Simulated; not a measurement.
# V_F (−1) in a 54-atom cell of KF (Fm-3m)

How does the lattice of KF (Fm-3m) respond to V_F at charge −1, and which states lie at the filling edge? The model is a cell of 54 host atoms with 1 F taken out.

Method: plane-wave PAW DFT, PBEsol; relaxation and single points of a defect supercell at fixed charge in a uniform background.

### 1. Set-up

The cell holds 53 atoms: 27 K and 26 F. Cell: a = 11.262 Å, b = 11.262 Å, c = 11.262 Å, α = 60.0°, β = 60.0°, γ = 60.0°. It derives from KF (space group Fm-3m). Nearest the centre at fractional (0.500, 0.500, 0.500): K28 at 2.65 Å, K32 at 2.65 Å, K44 at 2.65 Å, K34 at 2.65 Å, K50 at 2.65 Å, K46 at 2.65 Å, F12 at 3.75 Å, F24 at 3.75 Å. The cell carries charge −1.

Known beforehand: the electronic dielectric constant, 2.02, and the static one, 6.21, from a response run on this crystal (DFPT, PBEsol) at that run's own cell.

The cell's shortest repeat is 11.3 Å.

### 2. Geometry, PBEsol

Each atom starts 0.05 Å or so off its site in a random direction: a symmetric start keeps its symmetry, and would miss off-centre moves and Jahn–Teller distortions. Forces are taken at one point at (¼, ¼, ¼). The cell holds 1 electron more than the neutral one, with a uniform background that keeps it neutral on the whole.

Input file qm1.relax/input.yaml:

```yaml
crystal:
  lattice:
    - [0.0, 7.9632402, 7.9632402]
    - [7.9632402, 0.0, 7.9632402]
    - [7.9632402, 7.9632402, 0.0]
  atoms:
    - { symbol: K, position: [0.0, 0.0, 0.0] }
    - { symbol: F, position: [0.16666667, 0.16666667, 0.16666667] }
    - { symbol: K, position: [0.0, 0.0, 0.33333333] }
    - { symbol: F, position: [0.16666667, 0.16666667, 0.5] }
    - { symbol: K, position: [0.0, 0.0, 0.66666667] }
    - { symbol: F, position: [0.16666667, 0.16666667, 0.83333333] }
    - { symbol: K, position: [0.0, 0.33333333, 0.0] }
    - { symbol: F, position: [0.16666667, 0.5, 0.16666667] }
    - { symbol: K, position: [0.0, 0.33333333, 0.33333333] }
    - { symbol: F, position: [0.16666667, 0.5, 0.5] }
    - { symbol: K, position: [0.0, 0.33333333, 0.66666667] }
    - { symbol: F, position: [0.16666667, 0.5, 0.83333333] }
    - { symbol: K, position: [0.0, 0.66666667, 0.0] }
    - { symbol: F, position: [0.16666667, 0.83333333, 0.16666667] }
    - { symbol: K, position: [0.0, 0.66666667, 0.33333333] }
    - { symbol: F, position: [0.16666667, 0.83333333, 0.5] }
    - { symbol: K, position: [0.0, 0.66666667, 0.66666667] }
    - { symbol: F, position: [0.16666667, 0.83333333, 0.83333333] }
    - { symbol: K, position: [0.33333333, 0.0, 0.0] }
    - { symbol: F, position: [0.5, 0.16666667, 0.16666667] }
    - { symbol: K, position: [0.33333333, 0.0, 0.33333333] }
    - { symbol: F, position: [0.5, 0.16666667, 0.5] }
    - { symbol: K, position: [0.33333333, 0.0, 0.66666667] }
    - { symbol: F, position: [0.5, 0.16666667, 0.83333333] }
    - { symbol: K, position: [0.33333333, 0.33333333, 0.0] }
    - { symbol: F, position: [0.5, 0.5, 0.16666667] }
    - { symbol: K, position: [0.33333333, 0.33333333, 0.33333333] }
    - { symbol: K, position: [0.33333333, 0.33333333, 0.66666667] }
    - { symbol: F, position: [0.5, 0.5, 0.83333333] }
    - { symbol: K, position: [0.33333333, 0.66666667, 0.0] }
    - { symbol: F, position: [0.5, 0.83333333, 0.16666667] }
    - { symbol: K, position: [0.33333333, 0.66666667, 0.33333333] }
    - { symbol: F, position: [0.5, 0.83333333, 0.5] }
    - { symbol: K, position: [0.33333333, 0.66666667, 0.66666667] }
    - { symbol: F, position: [0.5, 0.83333333, 0.83333333] }
    - { symbol: K, position: [0.66666667, 0.0, 0.0] }
    - { symbol: F, position: [0.83333333, 0.16666667, 0.16666667] }
    - { symbol: K, position: [0.66666667, 0.0, 0.33333333] }
    - { symbol: F, position: [0.83333333, 0.16666667, 0.5] }
    - { symbol: K, position: [0.66666667, 0.0, 0.66666667] }
    - { symbol: F, position: [0.83333333, 0.16666667, 0.83333333] }
    - { symbol: K, position: [0.66666667, 0.33333333, 0.0] }
    - { symbol: F, position: [0.83333333, 0.5, 0.16666667] }
    - { symbol: K, position: [0.66666667, 0.33333333, 0.33333333] }
    - { symbol: F, position: [0.83333333, 0.5, 0.5] }
    - { symbol: K, position: [0.66666667, 0.33333333, 0.66666667] }
    - { symbol: F, position: [0.83333333, 0.5, 0.83333333] }
    - { symbol: K, position: [0.66666667, 0.66666667, 0.0] }
    - { symbol: F, position: [0.83333333, 0.83333333, 0.16666667] }
    - { symbol: K, position: [0.66666667, 0.66666667, 0.33333333] }
    - { symbol: F, position: [0.83333333, 0.83333333, 0.5] }
    - { symbol: K, position: [0.66666667, 0.66666667, 0.66666667] }
    - { symbol: F, position: [0.83333333, 0.83333333, 0.83333333] }
  host:
    repeats: [3, 3, 3]
    atoms:
      - { symbol: K, position: [0.0, 0.0, 0.0] }
      - { symbol: F, position: [0.5, 0.5, 0.5] }
total_charge: -1
basis:
  ecutwfc: 420
  xc_grid: 2
hamiltonian:
  xc: pbesol
  pseudopotentials: { kind: paw, paw: { folder: soft_1 }, xc_functional: pbe }
kpoints:
  mp_grid: { grid: [1, 1, 1], shift: [0.25, 0.25, 0.25] }
scf:
  occupations: { method: fixed }
  max_iter: 100
output:
  forces: true
  charged_corrections:
    epsilon: 2.02
    static_epsilon: 6.21
    defect_position: [0.5, 0.5, 0.5]
relax:
  f_tol: 0.02
  max_steps: 80
  random_displacement: { amplitude: 0.05, seed: 7423 }
checkpoint:
  write: "../qm1.relax.run"
  compress: false
  write_wavefunctions: true
  write_every: 100000
```

Started as:

```bash
$ dft run input.yaml --threads 4 --pin off --max-ram 7536MiB --backend cpu --events-out ev --progress --plain --runs-dir out
```

Numbers of over 12 decimals in the logs are rounded to 6 here.

Log:

```text
[... repeated set-up lines and file paths are left out, and long positions are rounded to six places ...]
Engine: dft, x86_64-unknown-linux-gnu
Pseudopotentials: kind: paw
Pseudopotential: K, paw, valence charge 9, recommended cutoff 420 eV (normal), soft_1/K.paw
Pseudopotential: F, paw, valence charge 7, recommended cutoff 420 eV (normal), soft_1/F.paw
Functional definition: PBEsol
  exchange = pbesol_x
  correlation = pbesol_c
Crystal: 53 atoms, lattice volume = 1009.949 Å³
Basis set: ecut = 420 eV, 19795 PW (Γ), exchange–correlation on 160×160×160 points (8 copies of the dense FFT grid, shifted against one another)
Bands: 266, of which v1, the nominal top of the filled ones, is band 213 counted from 1 (212 counted from 0)
Symmetry: 1 space group operations
k-points: 1
Non-local potential: K, projectors of the file, l = 0: 3, l = 1: 2, l = 2: 2
Non-local potential: F, projectors of the file, l = 0: 2, l = 1: 2, l = 2: 1
PAW form: soft (Blöchl's): semilocal exchange-correlation on the pseudo side does not see the compensation charge
PAW frozen core: K, regenerated for the run's functional, and the local potential with it (the file was generated under x = pbe(κ = 0.804, μ = 0.219515), c = pbe(β = 0.066725))
PAW frozen core: F, regenerated for the run's functional, and the local potential with it (the file was generated under x = pbe(κ = 0.804, μ = 0.219515), c = pbe(β = 0.066725))
PAW one-centre angular grid: K, 110 points (default); XC on 64 Gauss nodes
PAW one-centre angular grid: F, 110 points (default); XC on 64 Gauss nodes
Initial density: superposition of atomic densities (chi_scale 0.1, normalization cell, long waves kept (reshape's long-wave potential 0.45 eV rms))
Initial wavefunctions: pseudopotential atomic-orbital guess
Functional: x = pbesol(κ = 0.804, μ = 0.123457), c = pbesol(β = 0.046)
SCF iter   1: F=—  HF=-61908.658001 eV  |F-HF|=—  |Δ(HF+E_count)|=         —  Δρ=2.29e-1  dr2=4.78e2  ethr=3.10e-3  ⟨swp⟩=6.0  Hψ=771  notcnv=0  defer=50
preconditioner: auto → Resta (q_TF=auto, 2.363 Å⁻¹)  ε∞=3.3  [insulator: Δε(μ)=1.890 eV  Ē_g=14.944 eV  n_scr=228 (ndim 8)  ℏωp=22.5 eV  f_vac=0.000  ε∞_Penn≈3.3]
SCF iter   2: F=—  HF=-61823.722622 eV  |F-HF|=—  |Δ(HF+E_count)|=    8.49e1  Δρ=1.18e-1  dr2=7.47e1  ethr=3.10e-3  ⟨swp⟩=4.0  Hψ=588  notcnv=0  defer=49
SCF iter   3: F=—  HF=-61805.238149 eV  |F-HF|=—  |Δ(HF+E_count)|=    1.85e1  Δρ=2.69e-2  dr2=6.19e0  ethr=3.10e-3  ⟨swp⟩=2.0  Hψ=474  notcnv=0  defer=49
SCF iter   4: F=—  HF=-61804.694818 eV  |F-HF|=—  |Δ(HF+E_count)|=   5.43e-1  Δρ=9.46e-3  dr2=8.43e-1  ethr=1.45e-3  ⟨swp⟩=2.0  Hψ=474  notcnv=0  defer=49
SCF iter   5: F=—  HF=-61804.630066 eV  |F-HF|=—  |Δ(HF+E_count)|=   6.48e-2  Δρ=1.75e-3  dr2=3.28e-2  ethr=1.98e-4  ⟨swp⟩=2.0  Hψ=298  notcnv=0  defer=51
SCF iter   6: F=—  HF=-61804.647231 eV  |F-HF|=—  |Δ(HF+E_count)|=   1.72e-2  Δρ=9.43e-4  dr2=6.41e-3  ethr=7.71e-6  ⟨swp⟩=4.0  Hψ=457  notcnv=0  defer=51
SCF iter   7: F=—  HF=-61804.649395 eV  |F-HF|=—  |Δ(HF+E_count)|=   2.16e-3  Δρ=4.60e-4  dr2=1.68e-3  ethr=1.50e-6  ⟨swp⟩=3.0  Hψ=405  notcnv=0  defer=51
SCF iter   8: F=—  HF=-61804.649734 eV  |F-HF|=—  |Δ(HF+E_count)|=   3.39e-4  Δρ=1.43e-4  dr2=3.20e-4  ethr=3.95e-7  ⟨swp⟩=2.0  Hψ=404  notcnv=0  defer=51
SCF iter   9: F=—  HF=-61804.649837 eV  |F-HF|=—  |Δ(HF+E_count)|=   1.04e-4  Δρ=4.88e-5  dr2=3.18e-5  ethr=7.50e-8  ⟨swp⟩=2.0  Hψ=296  notcnv=0  defer=51
SCF iter  10: F=-61804.649848 eV  HF=-61804.649849 eV  |F-HF|=6.93e-7  |Δ(HF+E_count)|=   1.13e-5  Δρ=1.18e-5  dr2=1.04e-6  ethr=2.35e-9  ⟨swp⟩=4.0  Hψ=711  notcnv=0
SCF 1 converged in 10 iterations: F = -61804.649848 eV  dr2 = 1.04e-6
  greatest PAW one-centre occupation: 0.987 electrons in one spin orbital (limit 2), on the K atom at site 33 (counted from 0), in its partial waves of l = 0
relax step   1: F+E_penalty+E_count = -61804.64984798 eV  Δ(F+E_penalty+E_count) = +0.000e0 eV  max|allowed force component| = 3.553e-1 eV/Å  Δτ_max = 0.0000 Å  (10 SCF iters, dr2 threshold 1.00e-5 eV, accepted)
[... the SCF cycles and remarks between the steps are left out from here to the last step ...]
relax step   2: F+E_penalty+E_count = -61804.86261838 eV  Δ(F+E_penalty+E_count) = -2.128e-1 eV  max|allowed force component| = 2.533e-1 eV/Å  Δτ_max = 0.1964 Å  (7 SCF iters, dr2 threshold 7.89e-6 eV, accepted)
relax step   3: F+E_penalty+E_count = -61804.92485274 eV  Δ(F+E_penalty+E_count) = -6.223e-2 eV  max|allowed force component| = 1.194e-2 eV/Å  Δτ_max = 0.0827 Å  (7 SCF iters, dr2 threshold 4.01e-6 eV, accepted)
iter 1 solved again at ethr=9.41e-11 eV; its pass at ethr=3.10e-3 eV (dr2=4.01e-7 eV) is discarded
SCF iter   1: F=—  HF=-61804.924911 eV  |F-HF|=—  |Δ(HF+E_count)|=         —  Δρ=5.85e-6  dr2=4.01e-7  ethr=9.41e-11  ⟨swp⟩=1.0  Hψ=697  notcnv=0  defer=49
SCF iter   2: F=—  HF=-61804.924853 eV  |F-HF|=—  |Δ(HF+E_count)|=   5.86e-5  Δρ=2.95e-6  dr2=1.36e-7  ethr=9.41e-11  ⟨swp⟩=2.0  Hψ=430  notcnv=0  defer=49
SCF iter   3: F=-61804.924853 eV  HF=-61804.924853 eV  |F-HF|=3.47e-8  |Δ(HF+E_count)|=   1.10e-7  Δρ=1.98e-6  dr2=5.21e-8  ethr=2.35e-11  ⟨swp⟩=4.0  Hψ=674  notcnv=0
SCF 4 converged in 3 iterations: F = -61804.924853 eV  dr2 = 5.21e-8
relax step   4: F+E_penalty+E_count = -61804.92485286 eV  Δ(F+E_penalty+E_count) = -1.168e-7 eV  max|allowed force component| = 1.196e-2 eV/Å  Δτ_max = 0.0000 Å  (3 SCF iters, accepted)
NSCF: frozen V_eff on 1 k-points
the search or the solves at the SCF's close seem to have found levels that the self-consistency loop had missed (the run counts 2). By its estimate they hold under 1e-12 electrons; where the run keeps them, the occupations were computed again with them
SCF converged after 3 iterations
Free energy (F): -61804.924853 eV
Harris-Foulkes:  -61804.924853 eV  (|F-HF|=3.47e-8)
Internal energy: -61804.924853 eV  (E = F + TS)
E sigma→0 (E₀):  -61804.924853 eV
Fermi energy:    7.055533 eV
--- Per-component energies (eV) ---
  E_band       = -3331.434093
  E_kinetic    = 12047.013228
  E_local      = -29893.990965  (includes V_loc(G=0)·N_el)
  E_nonlocal   = 2640.381031
  E_hartree    = 10794.861323
  E_xc         = -5620.575226
  E_vxc        = -7027.001305  (∫ρ·V_xc dr)
  E_paw        = -25719.820372  (= ΣΔE_a)
  E_vpaw       = -2687.574161  (= ΣTr[D̂ρ^β])
  E_aug_tail   = 0.017988  (compensation charges beyond the density's cutoff)
  E_ewald      = -26056.828270
  E_core_change = 4.016412  (= ΣΔE_core)
  E_smearing   = -0.000000  (= −TS)
  E_closure    = -0.000000  (closes the sum)
  E_deformation_potential = -12.965376  (in the stress; not in F)
  Σ components = -61804.924853   (vs F -61804.924853, Δ=0.00e0)
--- Forces (eV/Å), atoms counted from 1 ---
  atom   1  K      0.00039232    -0.00039854    -0.00134903
  atom   2  F     -0.00183524    -0.00168693    -0.00101327
  [... 9 atoms left out ...]
  atom  12  F      0.00084649     0.00584343    -0.00069026
  [... 3 atoms left out ...]
  atom  16  F      0.00240919    -0.00774135     0.00041245
  [... 11 atoms left out ...]
  atom  28  K     -0.00226658     0.00085504     0.00002305
  atom  29  F      0.00336150     0.00001555    -0.00494406
  [... 1 atom left out ...]
  atom  31  F     -0.00160116     0.00123043     0.01091705
  atom  32  K     -0.00047172     0.00328895    -0.00414422
  [... 1 atom left out ...]
  atom  34  K      0.00205238     0.00406973     0.00513287
  [... 9 atoms left out ...]
  atom  44  K      0.00263092     0.00232625     0.00112891
  [... 1 atom left out ...]
  atom  46  K     -0.00646213    -0.00262312     0.00438101
  [... 3 atoms left out ...]
  atom  50  K      0.00790128     0.00278145    -0.00390522
  [... 3 atoms left out ...]
  max |Σ_I F_I| component: 1.30e-5 eV/Å
--- Charged-cell corrections in eV (Makov–Payne, q = -1.000 e, ε = 6.210) ---
  F (periodic)     = -61804.924853  (uncorrected; the corrections below are reported, never added to it)
  E_corr1          = +0.333762  (monopole, q²α_M/2εL)
  F Makov-Payne    = -61804.591091  (F + E_corr1; no measured alignment; for a localised charge, not one spread in a band: unchecked)
  no potential alignment in this run, which stands beside a crystal: run the host's input off dft write-host-input, and read the two finished runs by dft place-levels (neither reads a slab, a wire or a sheet, whose cell leaves a vacuum)
--- Band table (eV) ---
  k-point 0: bands = ["-24.5056", "-24.4611", "-24.4413", "-24.4402", [... 258 left out ...] "11.7798", "11.8439", "11.8452", "11.9133"]
--- Relaxed structure (4 steps of the walk, 4 accepted, 0 SCFs on fresh bases) ---
  F+E_penalty+E_count = -61804.92485286 eV   max|allowed force component| = 1.196e-2 eV/Å
  atoms:
    - { symbol: K, position: [0.000640, 0.000851, -0.000325] }
    - { symbol: F, position: [0.167159, 0.167314, 0.166037] }
    [... 9 atoms left out ...]
    - { symbol: F, position: [0.161998, 0.500881, 0.837936] }
    [... 3 atoms left out ...]
    - { symbol: F, position: [0.162591, 0.838633, 0.499863] }
    [... 11 atoms left out ...]
    - { symbol: K, position: [0.328701, 0.329118, 0.671418] }
    - { symbol: F, position: [0.500939, 0.500786, 0.837846] }
    [... 1 atom left out ...]
    - { symbol: F, position: [0.500172, 0.838816, 0.161577] }
    - { symbol: K, position: [0.328839, 0.672673, 0.327741] }
    [... 1 atom left out ...]
    - { symbol: K, position: [0.328600, 0.672533, 0.671302] }
    [... 9 atoms left out ...]
    - { symbol: K, position: [0.672175, 0.329049, 0.328125] }
    [... 1 atom left out ...]
    - { symbol: K, position: [0.672252, 0.328902, 0.671752] }
    [... 3 atoms left out ...]
    - { symbol: K, position: [0.672457, 0.672480, 0.327568] }
    [... 3 atoms left out ...]
```

It took 64 s on 4 threads of Intel Xeon Platinum 8259CL at 2.50GHz (Skylake/Cascade Lake), shared host; peak memory 1.8 GiB; 3.6 min of CPU time.

Relaxation path:

| step | energy less that of the first step (eV) | largest force component (eV/Å) |
| --- | --- | --- |
| 1 | 0.0000 | 0.3553 |
| 2 | -0.2128 | 0.2533 |
| 3 | -0.2750 | 0.0119 |
| 4 | -0.2750 | 0.0120 |

The atoms that moved most (Å, from the sites as typed, ahead of the random displacement, the mean shift of all atoms taken out):

```csv
atom,dx,dy,dz,length
K46,0.002,0.083,-0.001,0.083
K32,0.000,-0.083,0.001,0.083
K50,-0.003,-0.002,0.082,0.082
K28,0.001,-0.001,-0.081,0.081
K34,0.080,-0.003,-0.002,0.081
K44,-0.079,0.000,-0.001,0.079
F33,0.044,-0.001,0.040,0.059
F10,-0.004,-0.038,-0.044,0.058
```

The largest force component ends at 0.0120 eV/Å, within the tolerance of 0.02 eV/Å. The energy fell by 0.28 eV, counted from the randomly displaced start.

Neighbours of the ideal centre at the end:

```csv
atom,distance (Å)
K28,2.725
K44,2.730
K32,2.735
K34,2.738
K46,2.739
K50,2.747
F22,3.798
F10,3.803
F26,3.803
F24,3.804
F12,3.806
F16,3.807
F39,3.809
F43,3.811
F31,3.813
F29,3.814
```

(Continued in part 2 of 2.)

[Logs are printed without paths, hosts, clocks, repeated set-up lines and the standing remarks that a program may print on its own settings, such as how far it seeks lower states.]

[Hosts, paths, dates, database ids (printed as entryN), source tags and the programs' standing remarks are cut or masked in the printed files.]

[A defect's name tells the site on which it was built; relaxed atoms can leave that site.]

[For some hosts the program warned that the k-mesh of the response run may be too coarse for force constants and the static dielectric constant; such warnings are not shown here.]
